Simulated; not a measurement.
System: MgBr2 (model structure).

The cell holds 3 atoms: 2 Br and 1 Mg. Cell: a = 3.884 Å, b = 3.884 Å, c = 18.010 Å, α = 90.0°, β = 90.0°, γ = 60.0°. All Mn replaced by Mg in a single layer of MnBr2. Vacuum lies along c.

```xyz
3
Lattice="3.8842 0.0000 0.0000 1.9421 3.3638 0.0000 0.0000 0.0000 18.0100" Properties=species:S:1:pos:R:3
Br    3.8842    2.2425    7.4981
Br    1.9421    1.1213   10.5119
Mg    0.0000    0.0000    9.0050
```

Level of theory: DFT, PBE, plane-wave PAW, default files, scalar-relativistic, independent-particle optical response without local fields. Settings: response mesh 18×18×1, line width 0.15 eV, cutoff 420 eV, fixed occupations, geometry relaxed. Values taken over the cell's volume include its vacuum. Excitons and phonon-assisted transitions are missing, and so are local fields; PBE gaps are as a rule too small, which pulls the onset down and the polarisability up.

**Question.** Predict the absorbance of the free sheet against photon energy.

Light drives vertical transitions, so the absorption sets in only above the least direct gap, 4.76 eV, apart from the broadening. Distinct peaks of the absorbance of the free sheet, E ∥ x or y stand at 7.20, 8.60, 9.15 and 9.90 eV; the one at 9.9 eV is strongest. It passes 3 % of its top at 4.7 eV.

Table of absorbance of the free sheet, E ∥ x or y by photon energy; read off at these points:

```
photon energy (eV)  absorbance of the free sheet, E ∥ x or y (%)
             4.250                                             0
             4.500                                        0.0187
             4.750                                          1.19
             5.000                                          2.38
             5.250                                          2.33
             5.500                                          2.35
             5.750                                          2.42
             6.000                                          2.90
             6.250                                          4.04
             6.500                                          9.59
             6.750                                          14.9
             7.000                                          15.4
             7.200                                          17.6
             7.250                                          17.3
             7.500                                          13.4
             7.750                                          10.7
             8.000                                          12.6
             8.100                                          13.2
             8.250                                          11.8
             8.500                                          14.4
             8.600                                          15.8
             8.750                                          14.1
             9.000                                          15.0
             9.150                                          16.4
             9.250                                          15.5
             9.500                                          14.0
             9.750                                          17.7
             9.900                                          18.7
            10.000                                          18.1
```

Measured cost: 11 s on 4 threads of Arm Neoverse V2, shared host (SCF and optical response, PBE, MgBr2, 3 atoms, k-mesh 7×7×1, cutoff 420 eV, dense mesh 18×18×1).

[Logs are printed without paths, hosts, clocks, repeated set-up lines and the standing remarks that a program may print on its own settings, such as how far it seeks lower states.]

[Hosts, paths, dates, database ids (printed as entryN), source tags and the programs' standing remarks are cut or masked in the printed files.]
